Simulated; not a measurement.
# The ZnSe/CdSe superlattice along [001]: levels across the interface, part 3 of 4

Wanted: how the levels line up in the ZnSe/CdSe superlattice along [001]. Spin–orbit coupling is left out of the bands throughout.

DFT, LDA, plane-wave PAW, default files, scalar-relativistic.

So far: The structure; Relaxation; Layer-resolved bands, DOS and potential.

**3. Layer-resolved bands, DOS and potential (continued)**

Shapes are the site's partial DOS without matrix elements, which overweights lines from ligand s bands. Intensity against emission energy less the core level's binding energy, zero at the valence-band maximum; read off at these points; values in % of the unpolarised maximum:

```
emission energy less the core level's binding energy (eV)  Zn L-alpha  Se K-beta valence  Se K-beta valence, E along x  Se K-beta valence, E along y  Se K-beta valence, E along z  Se L3-N1
                                                   -15.00       0.627               1.90                          1.93                          1.93                          1.86      16.6
                                                   -14.50       0.729               2.10                          2.12                          2.12                          2.05      24.6
                                                   -14.00       0.870               2.33                          2.36                          2.36                          2.27      38.3
                                                   -13.50        1.08               2.60                          2.63                          2.63                          2.53      61.0
                                                   -13.00        1.36               2.90                          2.94                          2.94                          2.82      88.8
                                                   -12.50        1.61               3.24                          3.29                          3.29                          3.15      99.3
                                                   -12.00        1.73               3.64                          3.69                          3.70                          3.52      79.1
                                                   -11.50        1.87               4.12                          4.19                          4.20                          3.98      51.1
                                                   -11.00        2.17               4.74                          4.83                          4.84                          4.56      31.9
                                                   -10.50        2.68               5.56                          5.67                          5.68                          5.32      21.0
                                                   -10.00        3.46               6.64                          6.80                          6.80                          6.34      14.8
                                                    -9.50        4.68               8.12                          8.32                          8.33                          7.71      11.1
                                                    -9.00        6.73               10.1                          10.4                          10.4                          9.55      8.95
                                                    -8.50        10.5               12.6                          12.9                          12.9                          11.8      7.95
                                                    -8.00        18.3               15.3                          15.8                          15.8                          14.3      7.90
                                                    -7.50        36.7               18.1                          18.8                          18.8                          16.7      8.02
                                                    -7.00        75.4               21.2                          22.0                          22.0                          19.4      7.31
                                                    -6.50        99.2               24.7                          25.7                          25.8                          22.6      6.43
                                                    -6.00        64.8               29.4                          30.6                          30.6                          27.0      5.60
                                                    -5.50        31.0               36.2                          37.5                          37.6                          33.4      5.15
                                                    -5.00        16.8               44.7                          46.1                          46.2                          41.9      5.62
                                                    -4.50        10.7               53.2                          54.4                          54.4                          50.8      6.43
                                                    -4.00        7.42               60.9                          61.7                          61.7                          59.2      6.72
                                                    -3.50        5.51               69.5                          70.0                          70.0                          68.6      6.25
                                                    -3.00        4.54               80.6                          80.7                          80.7                          80.3      5.46
                                                    -2.50        3.96               91.9                          91.7                          91.7                          92.4      4.64
                                                    -2.00        3.54               99.1                          98.3                          98.3                           101      3.84
                                                    -1.81        3.41              100.0                          98.8                          98.8                           102      3.53
                                                    -1.50        3.17               98.4                          96.7                          96.6                           102      3.05
                                                    -1.00        2.67               88.1                          85.6                          85.5                          93.2      2.34
                                                    -0.50        2.02               70.8                          68.0                          67.9                          76.4      1.73
                                                     0.00        1.39               51.9                          49.6                          49.5                          56.7      1.30
                                                     0.50        1.02               36.6                          35.0                          34.9                          40.0      1.04
                                                     1.00       0.826               26.1                          25.0                          25.0                          28.3     0.888
```

Table of broadened DOS, unweighted empty DOS by E, zero at the valence-band maximum; read off at these points:

```
E (eV)  broadened DOS, unweighted empty DOS (states/eV/cell)
 -0.96                                                     0
 -0.76                                                     0
 -0.66                                                     0
 -0.46                                                     0
 -0.36                                                     0
 -0.16                                                1.8e-4
  0.04                                               0.00178
  0.14                                               0.00417
  0.34                                                0.0128
  0.54                                                0.0195
  0.64                                                0.0214
  0.84                                                0.0433
  0.94                                                0.0737
  1.14                                                 0.169
  1.34                                                 0.272
  1.44                                                 0.325
  1.64                                                 0.492
  1.84                                                 0.935
  1.94                                                  1.33
  2.14                                                  2.39
  2.24                                                  2.99
  2.44                                                  4.35
  2.64                                                  5.61
  2.74                                                  6.08
  2.94                                                  6.96
  3.14                                                  8.27
  3.24                                                  9.06
  3.44                                                  10.4
  3.54                                                  10.8
  3.64                                                  10.8
  3.74                                                  10.5
  3.94                                                  8.89
  4.04                                                  8.07
  4.24                                                  7.16
  4.44                                                  6.95
  4.54                                                  6.87
  4.74                                                  7.06
  4.84                                                  7.62
  5.04                                                  9.53
```

Recipe: projected DOS times atomic cross section and asymmetry factor (linear light, 30° from the polarisation), occupied states only, Fermi edge at 300 K, a Lorentzian width of 0.1 eV growing by 0.08 eV per eV of binding energy, and a resolution of 0.3 eV. Curves are cut 10 eV under the photon energy, above any shell that the free atom's threshold puts out of reach, or at the lower edge of the window: 11.2 eV at 21.2 eV, 15.1 eV at 40.8 eV, 15.1 eV at 100 eV, 15.1 eV at 1486.7 eV and 15.1 eV at 8047.8 eV. A star in tables and legends marks shells that hold the states left over by the projection (1.1 % of the filled ones), a stand-in for orbitals that the files don't project on. Matrix elements of the solid and inelastic losses aren't modelled, nor non-dipole terms, which matter above 3 keV.

How the area divides among the shells (%):

```
shell  21.2 eV  40.8 eV  100 eV  1486.7 eV  8047.8 eV
Zn 4s      0.0      0.2     0.3        0.8        3.2
Zn 3d      6.8     13.3    78.5       20.1        3.0
Se 4s      0.0      1.2     4.1       10.3       44.6
Se 4p     77.6      5.2     2.5       15.9       20.1
Cd 5s      0.0      0.1     0.3        0.7        4.0
Cd 4d     15.3     80.0    14.4       52.0       24.8
```

Cross sections used, in Mb an electron:

```
shell  21.2 eV  40.8 eV  100 eV  1486.7 eV  8047.8 eV
Zn 4s    0.018    0.047   0.026     4.0e-4     1.1e-5
Zn 3d     0.39     0.76    0.78     0.0011     1.5e-6
Se 4s        -    0.075   0.065     0.0011     3.3e-5
Se 4p      2.0     0.14   0.027     6.9e-4     7.5e-6
Cd 5s   0.0084    0.029   0.020     3.6e-4     1.4e-5
Cd 4d     0.96      3.6   0.086     0.0026     1.1e-5
```

Regions along c: ZnSe middle from 2.4 to 6.3 Å, CdSe middle from 13.2 to 17.3 Å.

The largest force component on a free atom is 0.005 eV/Å, so the atoms are at rest for these settings too.

**4. An end member: ZnSe**

System of this step: ZnSe. It takes space group I-4m2 (No. 119, tetragonal). Conventional cell: a = 4.258 Å, b = 4.258 Å, c = 4.972 Å, α = 90.00°, β = 90.00°, γ = 90.00°. Nearest to Zn lie 4 Se at 2.47 Å. Se has 4 Zn at 2.47 Å nearest. Farther neighbours and most contacts between anions are not listed.

The pure end member fixes one end of the scale.

input.yaml

```yaml
crystal:
  lattice:
    - [4.2584139752, 0.0, 0.0]
    - [0.0, 4.2584139752, 0.0]
    - [0.0, 0.0, 4.9722533626]
  atoms:
    - { symbol: Zn, position: [0.0, 0.0, 0.0] }
    - { symbol: Se, position: [0.5, 0.0, 0.25] }
    - { symbol: Zn, position: [0.5, 0.5, 0.5] }
    - { symbol: Se, position: [0.0, 0.5, 0.75] }
kpoints:
  mp_grid: { grid: [8, 8, 6] }
scf:
  occupations: { method: fermi_dirac, width: 0.02 }
  n_extra_bands: 8
hamiltonian:
  xc: lda
  pseudopotentials: { kind: paw }
output:
  forces: true
  stress: true
  write_potential: true
  volumetric_format: []
  dos:
    projected: true
    de: 0.05
    e_range: [-30, 12]
    nscf_kmesh: { grid: [10, 10, 10] }
```

Launch:

```console
$ dft run input.yaml --threads 3 --pin off --max-ram 8192MiB --backend cpu --events-out ev --progress --plain --runs-dir out
```

Numbers of over 12 decimals in the logs are rounded to 6 here.

Output:

```text
[...]
Crystal: 4 atoms, lattice volume = 90.167 Å³
Basis set: ecut = 420 eV, 1713 PW (Γ)
Bands: 36, of which v1, the nominal top of the filled ones, is band 28 counted from 1 (27 counted from 0)
Symmetry: 16 space group operations
[...]
k-points: 60 of 384 (time reversal used)
[...]
SCF iter   1: F=—  HF=-17261.452584 eV  |F-HF|=—  |Δ(HF+E_count)|=         —  Δρ=5.32e-3  dr2=1.48e-2  ethr=1.77e-3  ⟨swp⟩=6.2  Hψ=9506  notcnv=0
[...]
SCF iter   7: F=-17261.447470 eV  HF=-17261.447470 eV  |F-HF|=5.38e-8  |Δ(HF+E_count)|=   1.09e-6  Δρ=7.22e-6  dr2=6.83e-8  ethr=1.79e-10  ⟨swp⟩=10.2  Hψ=16231  notcnv=0
SCF 1 converged in 7 iterations: F = -17261.447470 eV  dr2 = 6.83e-8
[...]
SCF converged after 7 iterations
Free energy (F): -17261.447470 eV
[...]
Internal energy: -17261.447470 eV  (E = F + TS)
E sigma→0 (E₀):  -17261.447470 eV
Fermi energy:    7.195063 eV
[...]
--- Stress (GPa, compression-positive) ---
       -5.424396       0.000000       0.000000
        0.000000      -5.424396       0.000000
       -0.000000       0.000000       0.008835
  P = ⅓ Tr σ = -3.6133 GPa (-36.133 kbar)
--- Band table (eV; the first three rows and the last of 60) ---
  k-point 0: bands = [... 24 lower, 3.7585, 6.3729, 6.3729, 6.8733, 7.5168, 8.7222, 9.0251, 12.4600, ... 4 higher]
  k-point 1: bands = [... 24 lower, 3.9051, 5.8742, 6.1454, 6.1454, 8.6112, 8.6686, 9.5325, 11.8385, ... 4 higher]
  k-point 2: bands = [... 24 lower, 4.3159, 4.8032, 5.5839, 5.5839, 8.9305, 9.7313, 10.4273, 10.9116, ... 4 higher]
  k-point 59: bands = [... 24 lower, 3.8012, 3.8012, 3.8844, 3.8844, 12.6934, 12.6934, 12.9330, 12.9330, ... 4 higher]
```

Elapsed: 19 s, on 3 threads of Intel Xeon at 2.80GHz (Skylake/Cascade Lake), shared host; peak memory 0.52 GiB.

This step gave:

* free energy: -17261.4475 eV
* Fermi energy: 7.195 eV
* symmetry operations: 16
* pressure: -3.613 GPa
* gap on the k-mesh: 0.6434 eV
* share of occupied states in no projected shell: 0.0108 of the occupied states in the window

This run's widths, added to any smearing of the DOS itself: Gaussian 0.35 eV, Lorentzian 0.05 eV plus 0.03 an eV of depth. Table of intensity by binding energy, zero at the valence-band maximum; values in % of the maximum within 13 eV:

```
binding energy (eV)  21.2 eV  100 eV  1486.7 eV  2984.3 eV  5414.7 eV
               -1.0    0.408  0.0658      0.120      0.202      0.291
               -0.5    0.622  0.0788      0.162      0.284      0.414
                0.0     1.93   0.119      0.376      0.738       1.11
                0.5     16.5   0.460       2.67       5.69       8.76
                1.0     42.4    1.03       6.72       14.5       22.4
                1.5     55.5    1.32       8.79       19.0       29.4
                2.0     55.6    1.37       8.94       19.4       30.2
                2.5     47.8    1.27       7.84       17.0       26.7
                3.0     42.6    1.27       7.19       15.5       24.4
                3.5     20.0   0.964       3.92       8.32       13.4
                4.0     12.3    1.08       3.16       6.54       10.9
                4.5     20.9    1.76       5.31       11.1       18.6
                5.0     33.6    2.72       8.34       17.4       29.0
                5.5     12.4    2.94       4.65       7.39       10.5
                6.0     10.3    9.46       9.70       10.2       9.36
                6.5     70.2    74.7       74.3       74.1       61.8
                7.0     67.6    62.2       62.9       63.8       54.3
                7.5     7.80    7.09       7.23       7.46       6.59
                8.0     2.49    2.22       2.31       2.48       2.38
                8.5     1.28    1.11       1.19       1.36       1.48
                9.0    0.798   0.672      0.761      0.959       1.20
                9.5    0.551   0.455      0.562      0.808       1.18
               10.0    0.406   0.334      0.474      0.802       1.36
               10.5    0.314   0.264      0.464      0.941       1.80
               11.0    0.250   0.228      0.552       1.33       2.78
               11.5        -   0.235      0.875       2.43       5.36
               12.0        -   0.394       2.36       7.17       16.3
               12.5        -    1.42       11.0       34.3       78.8
               13.0        -    1.27       10.4       32.8       75.4
               13.5        -   0.437       3.45       10.8       24.7
               14.0        -   0.167       1.00       3.03       6.87
               14.5        -   0.103      0.471       1.36       3.05
               15.0        -  0.0766      0.289      0.804       1.77
```

Maxima picked by a test of local sharpness, so broad peaks and shoulders can be missing; peaks within 0.45 eV of a curve's cut are left out. Valence peaks, by row:

```
photon energy (eV)  binding energy (eV)  height (% of the maximum within 13 eV)  main shell  its share (%)
              21.2                6.728                                     100       Zn 3d           82.8
              21.2                5.028                                   33.79       Se 4p          93.72
              21.2                1.778                                   56.49       Se 4p          98.41
               100                6.728                                     100       Zn 3d          99.82
              1487                12.73                                   13.87       Se 4s          92.91
              1487                6.728                                     100       Zn 3d           97.1
              1487                5.028                                   8.402       Se 4p          53.49
              2984                12.73                                   43.48       Se 4s          95.83
              2984                6.728                                     100       Zn 3d          92.99
              2984                5.028                                   17.47       Se 4p          58.58
              5415                12.73                                     100       Se 4s          96.81
              5415                6.728                                   83.26       Zn 3d          85.59
              5415                5.028                                   29.06       Se 4p          55.13
              5415                1.878                                   30.34       Se 4p          92.31
```

From the valence-band maximum. The planar mean, electrostatic potential by z:

z (Å), planar mean, electrostatic potential (eV) and a bar from the least value:
```
     0.00      -2.39 
     0.14      -2.34 #
     0.28      -2.27 ##
     0.41      -2.31 ##
     0.55      -2.27 ##
     0.69      -1.96 #########
     0.83      -1.44 ###################
     0.97      -1.05 ##########################
     1.10      -0.90 #############################
     1.24      -0.87 ##############################
     1.38      -0.90 #############################
     1.52      -1.05 ##########################
     1.66      -1.44 ###################
     1.80      -1.96 #########
     1.93      -2.27 ##
     2.07      -2.31 ##
     2.21      -2.27 ##
     2.35      -2.34 #
     2.49      -2.39 
     2.62      -2.34 #
     2.76      -2.27 ##
     2.90      -2.31 ##
     3.04      -2.27 ##
     3.18      -1.96 #########
     3.31      -1.44 ###################
     3.45      -1.05 ##########################
     3.59      -0.90 #############################
     3.73      -0.87 ##############################
     3.87      -0.90 #############################
     4.01      -1.05 ##########################
     4.14      -1.44 ###################
     4.28      -1.96 #########
     4.42      -2.27 ##
     4.56      -2.31 ##
     4.70      -2.27 ##
     4.83      -2.34 #
```

The spectra weight each projected shell by its atomic cross section (Dirac–Hartree–Slater) and angular factor, for linear light with the analyser at 54.7° from the polarisation. Broadening, on top of any smearing of the DOS itself: a Gaussian of 0.35 eV and a Lorentzian of 0.05 eV plus 0.03 times the binding energy (full widths), Fermi edge at 300 K. Curves are cut 10 eV under the photon energy, above any shell that the free atom's threshold puts out of reach, or at the lower edge of the window: 11.2 eV at 21.2 eV, 15.1 eV at 100 eV, 15.1 eV at 1486.7 eV, 15.1 eV at 2984.3 eV and 15.1 eV at 5414.7 eV. Dipole terms alone, which is rough above 3 keV; no background, satellites or final-state effects.

How the area divides among the shells (%):

```
shell  21.2 eV  100 eV  1486.7 eV  2984.3 eV  5414.7 eV
Zn 4s      0.1     0.3        1.9        3.8        5.8
Zn 3d     27.1    96.5       64.9       40.1       21.0
Se 4s      0.0     1.5       12.1       25.2       40.1
Se 4p     72.6     1.7       20.9       30.7       32.9
```

(Part 3 of 4 ends here.)

[Logs are printed without paths, hosts, clocks, repeated set-up lines and the standing remarks that a program may print on its own settings, such as how far it seeks lower states.]

[Hosts, paths, dates, database ids (printed as entryN), source tags and the programs' standing remarks are cut or masked in the printed files.]

[Maps of the electrostatic potential energy from the program leave out the sawtooth potential of an applied field or a dipole correction, so their vacuum need not be flat; work functions include it.]
